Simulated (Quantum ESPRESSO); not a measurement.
# Angle-resolved view of monolayer T-TaS2, part 2 of 4

Aim: the bands that angle-resolved photoemission would see on monolayer T-TaS2, and the vacuum level. The plain 1×1 cell leaves out the charge-density wave that the real sheet forms. Spin–orbit coupling is left out of the bands unless a step names it.

Quantum ESPRESSO 7.5; DFT, PBEsol, plane waves, ultrasoft GBRV pseudopotentials, scalar-relativistic.

So far: Set-up; Relaxation.

### 3. Self-consistent run

The self-consistent run comes first.

Contents of scf.in:

```
&control
  calculation = 'scf'
  prefix = 'pes'
  outdir = './tmp'
  pseudo_dir = './pp'
  tprnfor = .true.
/
&system
  ibrav = 0
  nat = 3
  ntyp = 2
  ecutwfc = 40.0
  ecutrho = 200.0
  occupations = 'smearing'
  nbnd = 21
  smearing = 'fd'
  degauss = 0.00147
  nspin = 2
  starting_magnetization(2) = -0.046
/
&electrons
  conv_thr = 1.8e-08
  mixing_beta = 0.3
  electron_maxstep = 120
  mixing_mode = 'local-TF'
/
ATOMIC_SPECIES
S 32.0600 s_pbesol_v1.4.uspp.F.UPF
Ta 180.9479 ta_pbesol_v1.uspp.F.UPF
CELL_PARAMETERS angstrom
 3.350000240 0.000000000 0.000000000
 -1.675000120 2.901183960 0.000000000
 0.000000000 0.000000000 17.930001930
ATOMIC_POSITIONS crystal
S 0.333333330 0.666666670 0.584175410
Ta 0.000000000 0.000000000 0.500000000
S 0.666666670 0.333333330 0.415824590
K_POINTS automatic
12 12 1 0 0 0
```

The run is started by

```bash
OMP_NUM_THREADS=1 mpirun -n 4 pw.x -nk 4 -in scf.in > scf.out
```

Output:

```text
[banner, memory and clock lines left out]
Program PWSCF v.7.5 starts

          URL

     Message from routine setup:
     using ibrav=0 with symmetry is DISCOURAGED, use correct ibrav instead

     G-vector sticks info

     bravais-lattice index     =            0
     lattice parameter (alat)  =       6.3306  a.u.
     unit-cell volume          =    1175.9722 (a.u.)^3
     number of atoms/cell      =            3
     number of atomic types    =            2
     number of electrons       =        25.00
     number of Kohn-Sham states=           21
     kinetic-energy cutoff     =      40.0000  Ry
     charge density cutoff     =     200.0000  Ry
     scf convergence threshold =      1.8E-08
     mixing beta               =       0.3000
     number of iterations used =            8  local-TF  mixing
     Exchange-correlation= SLA  PW   PSX  PSC
                           (   1   4  10   8   0   0   0)

     celldm(1)=   6.330583  celldm(2)=   0.000000  celldm(3)=   0.000000
     celldm(4)=   0.000000  celldm(5)=   0.000000  celldm(6)=   0.000000

     crystal axes: (cart. coord. in units of alat)
               a(1) = (   1.000000   0.000000   0.000000 )
               a(2) = (  -0.500000   0.866025   0.000000 )
               a(3) = (   0.000000   0.000000   5.352239 )

     reciprocal axes: (cart. coord. in units 2 pi/alat)
               b(1) = (  1.000000  0.577351 -0.000000 )
               b(2) = (  0.000000  1.154701  0.000000 )
               b(3) = (  0.000000 -0.000000  0.186838 )

     PseudoPot. # 1 for S  read from file:
     ./pp/s_pbesol_v1.4.uspp.F.UPF
     Pseudo is Ultrasoft + core correction, Zval =  6.0
     Generated by new atomic code, or converted to UPF format
     Using radial grid of  907 points,  6 beta functions with:
                l(1) =   0
                l(2) =   0
                l(3) =   1
                l(4) =   1
                l(5) =   2
                l(6) =   2
     Q(r) pseudized with  8 coefficients,  rinner =    1.300   1.300   1.300
                                                       1.300   1.300

     PseudoPot. # 2 for Ta read from file:
     ./pp/ta_pbesol_v1.uspp.F.UPF
     Pseudo is Ultrasoft + core correction, Zval = 13.0
     Generated by new atomic code, or converted to UPF format
     Using radial grid of  921 points,  7 beta functions with:
                l(1) =   0
                l(2) =   0
                l(3) =   1
                l(4) =   1
                l(5) =   2
                l(6) =   2
                l(7) =   3
     Q(r) pseudized with  6 coefficients,  rinner =    1.300   1.300   1.300
                                                       1.300   1.300   1.300
                                                       1.300

     atomic species   valence    mass     pseudopotential
     S                 6.00    32.06000     S ( 1.00)
     Ta               13.00   180.94790     Ta( 1.00)

     Starting magnetic structure
     atomic species   magnetization
     S               0.000
     Ta             -0.046

     12 Sym. Ops., with inversion, found

   Cartesian axes

     site n.     atom                  positions (alat units)
         1        S      tau(   1) = (  -0.0000000   0.5773500   3.1266464  )
         2        Ta     tau(   2) = (   0.0000000   0.0000000   2.6761195  )
         3        S      tau(   3) = (   0.5000000   0.2886750   2.2255926  )

     number of k points=    19  Fermi-Dirac smearing, width (Ry)=  0.0015
                       cart. coord. in units 2pi/alat
        k(    1) = (   0.0000000   0.0000000   0.0000000), wk =   0.0069444
        k(    2) = (   0.0000000   0.0962251   0.0000000), wk =   0.0416667
        k(    3) = (   0.0000000   0.1924502   0.0000000), wk =   0.0416667
        k(    4) = (   0.0000000   0.2886753   0.0000000), wk =   0.0416667
        k(    5) = (   0.0000000   0.3849004   0.0000000), wk =   0.0416667
        k(    6) = (   0.0000000   0.4811254   0.0000000), wk =   0.0416667
        k(    7) = (   0.0000000  -0.5773505   0.0000000), wk =   0.0208333
        k(    8) = (   0.0833333   0.1443376   0.0000000), wk =   0.0416667
        k(    9) = (   0.0833333   0.2405627   0.0000000), wk =   0.0833333
        k(   10) = (   0.0833333   0.3367878   0.0000000), wk =   0.0833333
        k(   11) = (   0.0833333   0.4330129   0.0000000), wk =   0.0833333
        k(   12) = (   0.0833333   0.5292380   0.0000000), wk =   0.0833333
        k(   13) = (   0.1666667   0.2886753   0.0000000), wk =   0.0416667
        k(   14) = (   0.1666667   0.3849004   0.0000000), wk =   0.0833333
        k(   15) = (   0.1666667   0.4811254   0.0000000), wk =   0.0833333
        k(   16) = (   0.1666667   0.5773505   0.0000000), wk =   0.0416667
        k(   17) = (   0.2500000   0.4330129   0.0000000), wk =   0.0416667
        k(   18) = (   0.2500000   0.5292380   0.0000000), wk =   0.0833333
        k(   19) = (   0.3333333   0.5773505   0.0000000), wk =   0.0138889

     Dense  grid:    56259 G-vectors     FFT dimensions: (  30,  30, 160)

     Smooth grid:    40187 G-vectors     FFT dimensions: (  25,  25, 144)

     Generating pointlists ...
     new r_m :   0.3021 (alat units)  1.9124 (a.u.) for type    1
     new r_m :   0.3021 (alat units)  1.9124 (a.u.) for type    2

     Initial potential from superposition of free atoms

     starting charge      24.9989, renormalised to      25.0000

     negative rho (up, down):  4.295E-02 4.712E-02
     Starting wfcs are   21 randomized atomic wfcs

     per-process dynamical memory:    68.1 Mb

     Self-consistent Calculation

     iteration #  1     ecut=    40.00 Ry     beta= 0.30
     Davidson diagonalization with overlap
     ethr =  1.00E-02,  avg # of iterations =  7.8

     Threshold (ethr) on eigenvalues was too large:
     Diagonalizing with lowered threshold

     Davidson diagonalization with overlap
     ethr =  4.74E-04,  avg # of iterations =  3.5

     negative rho (up, down):  4.349E-02 4.649E-02

     total energy              =    -190.02709724 Ry
     estimated scf accuracy    <       0.12669974 Ry

     total magnetization       =    -0.17 Bohr mag/cell
     absolute magnetization    =     0.19 Bohr mag/cell

     iteration #  2     ecut=    40.00 Ry     beta= 0.30
     Davidson diagonalization with overlap
     ethr =  5.07E-04,  avg # of iterations =  1.0

     negative rho (up, down):  4.541E-02 4.571E-02

     total energy              =    -189.99976091 Ry
     estimated scf accuracy    <       0.06979580 Ry

     total magnetization       =    -0.14 Bohr mag/cell
[...]
Davidson diagonalization with overlap
     ethr =  4.11E-08,  avg # of iterations =  2.4

     negative rho (up, down):  4.699E-02 4.700E-02

     total energy              =    -190.00861514 Ry
     estimated scf accuracy    <       0.00000125 Ry

     total magnetization       =     0.01 Bohr mag/cell
     absolute magnetization    =     0.01 Bohr mag/cell

     iteration # 12     ecut=    40.00 Ry     beta= 0.30
     Davidson diagonalization with overlap
     ethr =  4.98E-09,  avg # of iterations =  4.2

     negative rho (up, down):  4.701E-02 4.701E-02

     total energy              =    -190.00861559 Ry
     estimated scf accuracy    <       0.00000020 Ry

     total magnetization       =     0.00 Bohr mag/cell
     absolute magnetization    =     0.00 Bohr mag/cell

     iteration # 13     ecut=    40.00 Ry     beta= 0.30
     Davidson diagonalization with overlap
     ethr =  7.98E-10,  avg # of iterations =  2.3

     negative rho (up, down):  4.701E-02 4.701E-02

     total energy              =    -190.00861575 Ry
     estimated scf accuracy    <       0.00000009 Ry

     total magnetization       =     0.00 Bohr mag/cell
     absolute magnetization    =     0.00 Bohr mag/cell

     iteration # 14     ecut=    40.00 Ry     beta= 0.30
     Davidson diagonalization with overlap
     ethr =  3.75E-10,  avg # of iterations =  2.0

     negative rho (up, down):  4.701E-02 4.701E-02

     Magnetic moment per site  (integrated on atomic sphere of radius R)
     atom   1 (R=0.302)  charge=  4.2899  magn= -0.0000
     atom   2 (R=0.302)  charge=  9.5429  magn=  0.0009
     atom   3 (R=0.302)  charge=  4.2899  magn= -0.0000

     End of self-consistent calculation

 ------ SPIN UP ------------

          k = 0.0000 0.0000 0.0000 (  5001 PWs)   bands (ev):

   -68.7421 -35.1929 -35.1606 -35.1606 -14.7809 -13.2009  -6.2613  -3.9220
    -3.9220  -2.5797  -0.6922  -0.6922   0.1214   0.1214   0.5008   4.1856
     4.1856   4.3760   4.7327   5.1727   5.4617

          k = 0.0000 0.0962 0.0000 (  5029 PWs)   bands (ev):

   -68.7412 -35.1893 -35.1811 -35.1652 -14.6738 -13.1904  -6.1359  -4.2477
    -3.8667  -2.3020  -1.5250  -1.1268   0.1909   0.5875   0.8040   3.8030
     4.1435   4.5570   4.9061   5.3994   5.9826

          k = 0.0000 0.1925 0.0000 (  5051 PWs)   bands (ev):

   -68.7388 -35.2361 -35.1788 -35.1780 -14.3705 -13.1602  -5.7881  -4.7542
    -3.7448  -2.8684  -1.9775  -1.6721  -0.0693   1.2178   1.2980   3.4145
     4.1236   4.9870   5.3578   5.9395   6.8695

          k = 0.0000 0.2887 0.0000 (  5053 PWs)   bands (ev):

   -68.7356 -35.3101 -35.1953 -35.1644 -13.9310 -13.1063  -5.4624  -4.9749
    -4.1356  -3.6796  -2.0432  -1.9871  -0.4853   1.7044   1.7505   3.6425
     4.2599   5.6068   5.9829   6.5852   6.9139

          k = 0.0000 0.3849 0.0000 (  5023 PWs)   bands (ev):

   -68.7323 -35.3829 -35.2124 -35.1497 -13.5028 -12.9755  -5.8396  -5.0318
    -4.4028  -3.7525  -2.4770  -2.0338  -0.8153   2.0826   2.2360   4.4208
     4.4944   5.8536   6.3006   6.4430   7.0579

          k = 0.0000 0.4811 0.0000 (  5041 PWs)   bands (ev):

   -68.7300 -35.4356 -35.2250 -35.1393 -13.3104 -12.6900  -6.5390  -5.0110
    -4.1757  -3.8695  -2.7987  -1.9706  -0.9914   2.4024   2.7785   4.6822
     4.9483   5.4072   5.6708   7.3633   7.7894

          k = 0.0000-0.5774 0.0000 (  5046 PWs)   bands (ev):

   -68.7291 -35.4548 -35.2296 -35.1355 -13.2748 -12.5280  -6.8406  -4.8359
    -4.3265  -3.9198  -2.7780  -1.9371  -1.0546   2.5459   3.1078   4.7455
     4.7501   4.9104   6.4073   7.1367   8.3956

          k = 0.0833 0.1443 0.0000 (  5059 PWs)   bands (ev):

   -68.7396 -35.2178 -35.1825 -35.1748 -14.4683 -13.1704  -5.8953  -4.6258
    -3.8010  -2.3546  -2.0862  -1.7066   0.2988   0.7300   1.3030   3.5807
     3.9625   4.8553   5.2177   5.7810   6.7005

          k = 0.0833 0.2406 0.0000 (  5048 PWs)   bands (ev):

[...]
3.9474   5.3634   5.7738   6.3476   7.4732

          k = 0.0833 0.3368 0.0000 (  5029 PWs)   bands (ev):

[...]
4.4649   6.0631   6.4107   6.8087   7.0482

          k = 0.0833 0.4330 0.0000 (  5010 PWs)   bands (ev):

[...]
5.1704   5.8041   6.2432   7.0058   7.6036

          k = 0.0833 0.5292 0.0000 (  5023 PWs)   bands (ev):

[...]
4.9859   5.4670   6.3141   7.7365   8.0665

          k = 0.1667 0.2887 0.0000 (  5037 PWs)   bands (ev):

[...]
4.4084   5.9483   6.4161   6.9147   7.3146

          k = 0.1667 0.3849 0.0000 (  5024 PWs)   bands (ev):

[...]
5.1471   6.5558   6.8331   7.1456   7.4819

          k = 0.1667 0.4811 0.0000 (  5006 PWs)   bands (ev):

[...]
5.3967   6.2781   6.6988   7.6008   8.0827

          k = 0.1667 0.5774 0.0000 (  4996 PWs)   bands (ev):

[...]
5.1019   6.2537   6.6857   8.2404   8.5702

          k = 0.2500 0.4330 0.0000 (  5004 PWs)   bands (ev):

[...]
------ SPIN DOWN ----------

[...]
k = 0.0000-0.5774 0.0000 (  5046 PWs)   bands (ev):

[...]
k = 0.0833 0.5292 0.0000 (  5023 PWs)   bands (ev):

[...]
4.9865   5.4676   6.3147   7.7370   8.0666

          k = 0.1667 0.2887 0.0000 (  5037 PWs)   bands (ev):

[...]
4.4090   5.9484   6.4163   6.9149   7.3154

          k = 0.1667 0.3849 0.0000 (  5024 PWs)   bands (ev):

[...]
5.1477   6.5561   6.8335   7.1460   7.4813

          k = 0.1667 0.4811 0.0000 (  5006 PWs)   bands (ev):

[...]
5.3974   6.2787   6.6995   7.6010   8.0830

          k = 0.1667 0.5774 0.0000 (  4996 PWs)   bands (ev):

   -68.7276 -35.4287 -35.2751 -35.1306 -13.0852 -12.5900  -6.4376  -5.0900
    -4.1976  -3.8650  -3.4830  -2.8637   0.1462   2.2990   2.5668   3.9651
     5.1025   6.2543   6.6864   8.2407   8.5705

          k = 0.2500 0.4330 0.0000 (  5004 PWs)   bands (ev):

   -68.7283 -35.3982 -35.2855 -35.1341 -12.9494 -12.9085  -5.8163  -5.2865
    -4.2161  -3.8844  -3.8394  -2.7733   0.8712   1.1688   2.8079   3.5634
     5.5312   6.6633   7.2876   7.3293   7.9627

          k = 0.2500 0.5292 0.0000 (  4993 PWs)   bands (ev):

   -68.7272 -35.4005 -35.3160 -35.1288 -12.9095 -12.6940  -5.9602  -5.2622
    -4.6271  -3.8127  -3.6569  -3.0936   0.8528   1.7137   2.3902   3.8796
     5.1573   6.5866   7.3578   8.0828   8.9873

          k = 0.3333 0.5774 0.0000 (  4986 PWs)   bands (ev):

   -68.7267 -35.3643 -35.3643 -35.1269 -12.7575 -12.7575  -5.4855  -5.3211
    -5.3211  -3.5749  -3.5749  -3.4145   1.3800   1.7421   1.7421   4.4958
     4.4958   6.5170   8.4253   8.4983   8.4983

     the Fermi energy is     0.0853 ev

!    total energy              =    -190.00861581 Ry
     estimated scf accuracy    <          2.9E-09 Ry
     smearing contrib. (-TS)   =      -0.00019514 Ry
     internal energy E=F+TS    =    -190.00842067 Ry

     The total energy is F=E-TS. E is the sum of the following terms:
     one-electron contribution =    -790.43847139 Ry
     hartree contribution      =     395.21839213 Ry
     xc contribution           =     -58.76960220 Ry
     ewald contribution        =     263.98126079 Ry

     total magnetization       =     0.00 Bohr mag/cell
     absolute magnetization    =     0.00 Bohr mag/cell

     convergence has been achieved in  14 iterations

     negative rho (up, down):  4.701E-02 4.701E-02

     Forces acting on atoms (cartesian axes, Ry/au):

     atom    1 type  1   force =     0.00000000    0.00000000    0.00822503
     atom    2 type  2   force =     0.00000000    0.00000000    0.00000000
     atom    3 type  1   force =     0.00000000    0.00000000   -0.00822503

     Total force =     0.011632     Total SCF correction =     0.000007

     XML data file, charge density, pseudopotentials, collected wavefunctions

                                        0.00s GPU  (     797 calls)
```

It took 37 s on 4 MPI ranks of Arm Neoverse V1, shared host.

This step gave:

```yaml
free_energy: -2585.1989 eV
fermi_energy: 0.08527 eV
site_moments: 0, 9.00e-4, 0 μB
```

### 4. Planar potential and vacuum level

pp.x writes the bare plus Hartree potential and average.x takes its planar mean, whose flat part in the vacuum is the vacuum level.

Contents of pp.in:

```
&inputpp
  prefix = 'pes'
  outdir = './tmp'
  filplot = 'v.dat'
  plot_num = 11
/
```

Contents of average.in:

```
1
v.dat
1.0
400
3
3.779
```

The run is started by

```bash
OMP_NUM_THREADS=1 pp.x -in pp.in > pp.out
OMP_NUM_THREADS=1 average.x < average.in > average.out
```

Output:

```text
[banner, memory and clock lines left out]
Program POST-PROC v.7.5 starts

          URL

     ./tmp/pes.save/

     IMPORTANT: XC functional enforced from input :
     Exchange-correlation= PBESOL
                           (   1   4  10   8   0   0   0)
     Any further DFT definition will be discarded
     Please, verify this is what you really want

     G-vector sticks info

     negative rho (up, down):  4.701E-02 4.701E-02

     Calling punch_plot, plot_num =  11
     Writing data to file  v.dat
     Message from routine chdens:
     namelist plot not found or invalid, exiting
```

Wall time 2.3 s (1 MPI rank).

Numbers from this step:

```
work function, upper face : 5.045 eV
work function, lower face : 5.045 eV
```

From the Fermi level. Table of planar mean, electrostatic potential by z:

```
z (Å)  planar mean, electrostatic potential (eV)
    0                                       5.04
    1                                       5.04
    2                                       5.04
    3                                       5.04
    4                                       5.04
    5                                       5.03
    6                                       4.61
    7                                      -4.99
    8                                      -7.63
    9                                      -7.29
   10                                      -8.38
   11                                      -3.32
   12                                       4.69
   13                                       5.03
   14                                       5.04
   15                                       5.04
   16                                       5.04
   17                                       5.04
```

(Part 2 of 4 ends here.)

[Logs are printed without paths, hosts, clocks, repeated set-up lines and the standing remarks that a program may print on its own settings, such as how far it seeks lower states.]

[Hosts, paths, dates, database ids (printed as entryN), source tags and the programs' standing remarks are cut or masked in the printed files.]

[Maps of the electrostatic potential energy from the unnamed code leave out the sawtooth potential of an applied field or a dipole correction, so their vacuum need not be flat; work functions include it.]
